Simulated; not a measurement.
# Charge state +1 of Be_K in KCl (Fm-3m), part 2 of 2

One charge state (+1) of a substitutional impurity in KCl (Fm-3m), run in a cell of 64 host atoms with 1 K taken out and 1 Be put in.

Plane-wave PAW DFT, PBE; relaxation and single points of a defect supercell at fixed charge in a uniform background.

So far: Starting point; Relaxation, PBE.

**3. Single point**

Level of this step: plane-wave PAW DFT, PBE; single point of a charged defect supercell on the structure relaxed with PBE; PAW set soft_1.

This run also reports how far each state near the gap is spread.

Contents of qp1.point/input.yaml:

```yaml
crystal:
  checkpoint: "../qp1.relax_smeared.run"
  host: checkpoint
total_charge: 1
basis:
  ecutwfc: 420
  xc_grid: 2
hamiltonian:
  xc: pbe
  pseudopotentials: { kind: paw, paw: { folder: soft_1 } }
kpoints:
  mp_grid: { grid: [1, 1, 1] }
scf:
  occupations: { method: fermi_dirac, width: 0.01 }
  max_iter: 80
output:
  forces: true
  eigenvalues: true
  charged_corrections:
    epsilon: 2.28
    static_epsilon: 5.57
    defect_position: [0.5, 0.5, 0.5]
  eigenstates: { localisation: true }
  populations: true
  band_densities: [{ bands: [v1, v1] }, { bands: [c1, c1] }]
  write_density: true
  write_potential: true
  volumetric_format: npy
  elf: true
checkpoint:
  read: "../qp1.relax_smeared.run"
  write: "../qp1.point.run"
  compress: false
  write_wavefunctions: false
  write_every: 100000
```

Command:

```sh
dft run input.yaml --threads 4 --pin off --max-ram 7536MiB --backend cpu --events-out ev --progress --plain --runs-dir out
```

Numbers of over 12 decimals in the logs are rounded to 6 here.

What it wrote:

```text
[...]
crystal.checkpoint: the structure is that of <dir>, a `relax` run, at its step 14: its result, under pbe at a charge of 1 e; 64 atoms read, 0 with a starting moment; crystal.structure_sha256 for this input is
[...]
Crystal: 64 atoms, lattice volume = 2076.157 Å³
Basis set: ecut = 420 eV, 40651 PW (Γ), exchange–correlation on 180×180×180 points (8 copies of the dense FFT grid, shifted against one another)
Bands: 316, of which v1, the nominal top of the filled ones, is band 252 counted from 1 (251 counted from 0)
Symmetry: 1 space group operations
[...]
k-points: 1
[...]
Stability of the state it starts from, as read at its close in the unpolarized treatment: not read negative (Ritz values of 1 − χ₀K, real part plus size of imaginary part, from 1.1 to 1.9, by its mixing steps under no symmetry)
[...]
SCF iter   1: F=—  HF=-82434.924983 eV  |F-HF|=—  |Δ(HF+E_count)|=         —  Δρ=8.93e-7  dr2=2.62e-8  ethr=1.65e-11  ⟨swp⟩=5.0  Hψ=779  notcnv=0
[...]
SCF iter   2: F=-82434.924983 eV  HF=-82434.924983 eV  |F-HF|=2.26e-9  |Δ(HF+E_count)|=   2.78e-9  Δρ=3.93e-7  dr2=6.07e-9  ethr=5.21e-12  ⟨swp⟩=9.0  Hψ=1808  notcnv=0
SCF 1 converged in 2 iterations: F = -82434.924983 eV  dr2 = 6.07e-9
[...]
SCF converged after 2 iterations
Free energy (F): -82434.924983 eV
[...]
Internal energy: -82434.924983 eV  (E = F + TS)
E sigma→0 (E₀):  -82434.924983 eV
Fermi energy:    3.080499 eV
[...]
--- Forces (eV/Å), atoms counted from 1 ---
  atom   1  K      0.00012411     0.00007987     0.00001207
  atom   2  K     -0.00023887     0.00163592     0.00131886
  [... 16 atoms left out ...]
  atom  19  K      0.00166341     0.00008196     0.00208531
  [... 11 atoms left out ...]
  atom  31  Cl     0.00360631     0.00035608     0.00159446
  [... 14 atoms left out ...]
  atom  46  Cl    -0.00328766     0.00507544     0.00336004
  [... 4 atoms left out ...]
  atom  51  K     -0.00135865    -0.00004915     0.00125628
  [... 1 atom left out ...]
  atom  53  Cl    -0.00154499     0.00003174    -0.00241658
  [... 3 atoms left out ...]
  atom  57  Be    -0.00149688     0.00064320     0.00319807
  [... 1 atom left out ...]
  atom  59  K     -0.00140597     0.00010338    -0.00142553
  [... 1 atom left out ...]
  atom  61  Cl    -0.00100134     0.00068579    -0.00682176
  atom  62  Cl    -0.00416443    -0.00740909     0.00456494
  atom  63  Cl     0.00252990     0.00006046     0.00175860
  [... 1 atom left out ...]
  max |Σ_I F_I| component: 8.06e-6 eV/Å
--- Charged-cell corrections in eV (Makov–Payne, q = +1.000 e, ε = 2.280 of the electrons, 5.570 with the ions) ---
[...]
E_corr1          = +0.702325  (monopole, q²α_M/2εL)
  F Makov-Payne    = n/a  (the rows are of the electrons' constant alone; dft place-levels tells what screens the charge)
[...]
--- Band table (eV) ---
[...]
--- Löwdin populations: 64 sites ---
  site symbol       q [e]
     0      K      8.2219
     1      K      8.2217
  [... 16 atoms left out ...]
    18      K      8.2210
  [... 11 atoms left out ...]
    30     Cl      7.6510
  [... 14 atoms left out ...]
    45     Cl      7.6434
  [... 4 atoms left out ...]
    50      K      8.2206
  [... 1 atom left out ...]
    52     Cl      7.7243
  [... 3 atoms left out ...]
    56     Be      0.5275
  [... 1 atom left out ...]
    58      K      8.2210
  [... 1 atom left out ...]
    60     Cl      7.6511
    61     Cl      7.6434
    62     Cl      7.7243
  [... 1 atom left out ...]
  spilling = 0.003845 (of n_electrons = 504.000000)
--- Band densities, each state counted as filled ---
  window                                       electrons  max residual (eV)  cut levels
  bands: [v1, v1]                               2.000000             2.9e-9           0
  bands: [c1, c1]                               2.000000             2.5e-5           0
```

Elapsed: 18 s, on 4 threads of Arm Neoverse V1, shared host; peak memory 2.1 GiB.

From eigenstates.tsv, first k-point; energies on the run's zero. The participation number counts the atoms that a state is spread over, of 64; bands count from 0.

| spin | band | energy (eV) | occupation | participation | largest share on | share |
| --- | --- | --- | --- | --- | --- | --- |
| both | 246 | 0.586 | 2.00 | 3.9 | Cl63 | 0.36 |
| both | 247 | 0.612 | 2.00 | 5.3 | Cl63 | 0.30 |
| both | 248 | 0.624 | 2.00 | 8.4 | Cl53 | 0.23 |
| both | 249 | 0.648 | 2.00 | 6.1 | Cl53 | 0.26 |
| both | 250 | 0.761 | 2.00 | 3.5 | Cl63 | 0.38 |
| both | 251 | 0.782 | 2.00 | 3.1 | Cl53 | 0.40 |
| both | 252 | 5.378 | 0.00 | 35.3 | K41 | 0.11 |
| both | 253 | 6.307 | 0.00 | 20.5 | K41 | 0.19 |
| both | 254 | 6.592 | 0.00 | 18.8 | K41 | 0.14 |
| both | 255 | 6.876 | 0.00 | 37.5 | K25 | 0.06 |
| both | 256 | 6.922 | 0.00 | 41.3 | K35 | 0.06 |

Under PBE at the zone centre alone, the highest filled state is spread over 3 of 64 atoms, and the lowest empty one, 4.60 eV above it, is spread over 35 of 64 atoms.

Löwdin populations of the atoms near the centre, and their excess over far atoms of the same element, which can also hold differences between inequivalent host sites (the log counts sites from 0):

| atom | distance from the centre (Å) | electrons | excess |
| --- | --- | --- | --- |
| Be57 | 1.01 | 0.528 | - |
| Cl46 | 1.81 | 7.643 | -0.074 |
| Cl62 | 1.82 | 7.643 | -0.074 |
| Cl61 | 2.80 | 7.651 | -0.066 |
| Cl31 | 2.80 | 7.651 | -0.066 |
| Cl63 | 3.51 | 7.724 | 0.007 |
| Cl53 | 3.52 | 7.724 | 0.007 |
| K59 | 4.42 | 8.221 | -0.001 |

Smooth density of the highest filled band in the ac plane at fractional y = 0.500, through the centre, with atoms of K and Cl and Be within 0.45 Å of it.

Values in Å⁻³, 13 rows by 16 columns, each cell a mean:
```
0.00 0.00 0.00 0.01 0.00 0.00 0.00 0.00 0.00 0.00 0.00 0.00 0.01 0.00 0.00 0.00
0.00 0.00 0.00 0.00 0.00 0.00 0.00 0.00 0.00 0.00 0.00 0.00 0.00 0.00 0.00 0.00
0.01 0.00 0.00 0.00 0.00 0.00 0.00 0.00 0.00 0.00 0.00 0.00 0.00 0.00 0.00 0.00
0.00 0.00 0.00 0.00 0.00 0.00 0.00 0.00 0.00 0.00 0.00 0.00 0.00 0.00 0.00 0.01
0.00 0.00 0.00 0.00 0.00 0.00 0.00 0.00 0.00 0.00 0.00 0.00 0.00 0.00 0.00 0.00
0.00 0.00 0.00 0.00 0.00 0.00 0.00 0.00 0.00 0.00 0.01 0.05 0.03 0.07 0.01 0.00
0.01 0.00 0.00 0.00 0.00 0.00 0.00 0.00 0.00 0.00 0.02 0.24 0.15 0.26 0.03 0.00
0.00 0.00 0.00 0.00 0.00 0.00 0.00 0.00 0.00 0.00 0.01 0.04 0.02 0.03 0.01 0.00
0.00 0.00 0.00 0.00 0.00 0.00 0.00 0.03 0.05 0.01 0.00 0.00 0.00 0.00 0.00 0.00
0.00 0.00 0.00 0.00 0.00 0.00 0.00 0.12 0.24 0.03 0.00 0.00 0.00 0.00 0.00 0.01
0.00 0.00 0.00 0.00 0.00 0.00 0.01 0.16 0.21 0.01 0.00 0.00 0.00 0.00 0.00 0.00
0.00 0.00 0.00 0.00 0.00 0.00 0.00 0.03 0.04 0.01 0.00 0.00 0.00 0.00 0.00 0.00
0.00 0.00 0.00 0.00 0.01 0.00 0.00 0.00 0.00 0.00 0.00 0.01 0.00 0.00 0.00 0.00
```
Columns run along a (12.8 Å), rows up along c (12.8 Å). Atoms in or near the plane, at fractional coordinates: K at (0.00, 0.00), K at (0.26, 0.25), Cl at (0.01, 0.25), Cl at (0.25, 0.00), K at (0.01, 0.50), K at (0.23, 0.77), Cl at (0.00, 0.75), Cl at (0.28, 0.52), K at (0.50, 0.99), K at (0.75, 0.25), Cl at (0.50, 0.22), Cl at (0.75, 0.99), Be at (0.44, 0.56), K at (0.75, 0.74) and more.

Smooth density of the lowest empty band in the ac plane at fractional y = 0.500, through the centre, with atoms of K and Cl and Be within 0.45 Å of it.

Ten steps, logarithmic in the rise over the least value, from '0' (0.04 × 1e-3 Å⁻³) to '9' (8.99 × 1e-3 Å⁻³), each cell a mean:
```
531332046663033147762231256663023125
123443202321344433433443124430233321
334444322234555555555555431112344333
112343311234555555556665543233443321
431132145423454433345555422312333114
663021256641331245532455336641331145
663133224522321677861344246631332156
321345442223321467751344322212333113
224555554222344333334454432223343322
234555541232145567876554431001233332
442455523676435679987654312553013321
675355524777537899987654215666302203
664356532676247888876543214665202313
223566553221346677665544311332023331
234556655444455555544444332112233332
012455554444444443333444432223333210
552134433432343211111233312321333114
665123236764122045652022135651232046
564023225542121156564022135541343124
220133332122332035542023321123444311
223344433333433210001233333344444433
223343321112333333233333322233444432
321332114441133321112332013311344313
641231045664023135541221256552133135
```
Columns run along a (12.8 Å), rows up along c (12.8 Å). Atoms in or near the plane, at fractional coordinates: K at (0.00, 0.00), K at (0.26, 0.25), Cl at (0.01, 0.25), Cl at (0.25, 0.00), K at (0.01, 0.50), K at (0.23, 0.77), Cl at (0.00, 0.75), Cl at (0.28, 0.52), K at (0.50, 0.99), K at (0.75, 0.25), Cl at (0.50, 0.22), Cl at (0.75, 0.99), Be at (0.44, 0.56), K at (0.75, 0.74) and more.

Valence density in the ac plane at fractional y = 0.500, through the centre, with atoms of K and Cl and Be within 0.45 Å of it. It is the smooth field of the valence electrons, not physical close to the nuclei.

Values in e/Å³, 13 rows by 16 columns, each cell a mean:
```
1.7 0.2 0.1 0.9 1.1 0.3 0.1 1.8 2.3 0.3 0.2 1.1 1.2 0.3 0.1 1.4
0.1 0.0 0.0 0.2 0.1 0.0 0.0 0.1 0.1 0.0 0.0 0.1 0.2 0.0 0.0 0.1
1.1 0.2 0.3 2.5 1.9 0.1 0.2 0.6 0.3 0.0 0.1 1.0 1.3 0.1 0.2 1.0
1.3 0.3 0.2 2.1 1.5 0.1 0.6 1.3 1.2 0.1 0.1 2.3 3.1 0.4 0.2 1.2
0.2 0.1 0.0 0.1 0.2 0.1 0.3 0.9 0.5 0.1 0.0 0.2 0.3 0.1 0.0 0.2
1.1 0.2 0.0 0.5 1.2 0.9 0.2 0.1 0.1 0.0 0.0 0.3 0.8 0.4 0.1 0.5
3.6 0.6 0.0 0.6 1.3 1.0 0.2 0.1 0.1 0.0 0.1 0.9 1.3 1.0 0.2 1.9
0.5 0.1 0.0 0.1 0.2 0.1 0.0 0.0 0.0 0.0 0.0 0.2 0.6 0.3 0.0 0.3
0.5 0.1 0.0 0.2 0.4 0.1 0.0 0.1 0.1 0.0 0.0 0.4 0.4 0.1 0.0 0.3
1.3 0.6 0.1 1.9 3.5 0.6 0.2 1.1 1.2 0.4 0.2 2.6 3.1 0.3 0.2 1.2
0.9 0.2 0.0 0.6 1.2 0.2 0.2 1.0 1.2 0.4 0.1 0.8 0.9 0.1 0.1 0.6
0.2 0.0 0.0 0.2 0.2 0.1 0.0 0.1 0.2 0.1 0.0 0.1 0.1 0.0 0.0 0.1
2.6 0.3 0.2 1.2 1.3 0.4 0.1 1.7 2.2 0.2 0.2 1.1 1.2 0.3 0.2 2.2
```
Columns run along a (12.8 Å), rows up along c (12.8 Å). Atoms in or near the plane, at fractional coordinates: K at (0.00, 0.00), K at (0.26, 0.25), Cl at (0.01, 0.25), Cl at (0.25, 0.00), K at (0.01, 0.50), K at (0.23, 0.77), Cl at (0.00, 0.75), Cl at (0.28, 0.52), K at (0.50, 0.99), K at (0.75, 0.25), Cl at (0.50, 0.22), Cl at (0.75, 0.99), Be at (0.44, 0.56), K at (0.75, 0.74) and more.

From the caveats of place-levels on the PBE run of this state at the zone centre alone, each cut to its opening words:

- charge +1: it parts from the run at its places by a charge that spreads by about 3.8 Å along one vector (2.2 Å or more is wide), by its potential at epsilon 2.28, taken [...]
- charge +1: its only k-point is the zone centre, where a defect's energies can be off by tenths of an eV or more

**4. Results**

* charge: +1
* total moment: none, the run has no spin polarisation
* energy gained in the first finished relaxation of this state as set up: 5.14 eV, from the randomly displaced start
* largest displacement from the ideal sites: 1.38 Å
* neighbours of Be57: Cl 2.05, Cl 2.05, Cl 2.10, Cl 2.10, K 3.79, K 4.10, K 4.10, K 4.10, K 4.10 Å
* move of Be57 off its site: 1.01 Å
* highest filled state at the first k-point: spread over 3 of 64 atoms
* lowest empty state at the first k-point: 4.60 eV above it, spread over 35 of 64 atoms

In words: At charge +1 the cell relaxes by 5.14 eV from its start (a figure that depends in part on that start) in its first finished relaxation; after the last one (PBE) atoms stand up to 1.38 Å from the ideal sites; at the first k-point the highest filled state is spread over 3 of 64 atoms and the lowest empty one lies 4.60 eV above it. place-levels (PBE) holds charge +1 at 0 μB. The energy fell by 5.141 eV from the randomly displaced start; against the sites as typed, Cl46 ends farthest off, by 1.38 Å, once the mean shift is taken out. Be57 ends 1.01 Å from where it was put, so the defect's name tells the start alone. Against a neutral run at the same places, place-levels reads the difference in charge as wide (3.77 Å where it is widest against the cell, wide from 2.21 Å); the carrier so read can be that of either run. What this leaves open: sampling at the zone centre alone can move energies of charged and open-shell states by tenths of an eV or more in cells of this size; PBE makes the gap too small and tends to spread out bound carriers.

[Logs are printed without paths, hosts, clocks, repeated set-up lines and the standing remarks that a program may print on its own settings, such as how far it seeks lower states.]

[Hosts, paths, dates, database ids (printed as entryN), source tags and the programs' standing remarks are cut or masked in the printed files.]

[A defect's name tells the site on which it was built; relaxed atoms can leave that site.]

[For some hosts the program warned that the k-mesh of the response run may be too coarse for force constants and the static dielectric constant; such warnings are not shown here.]
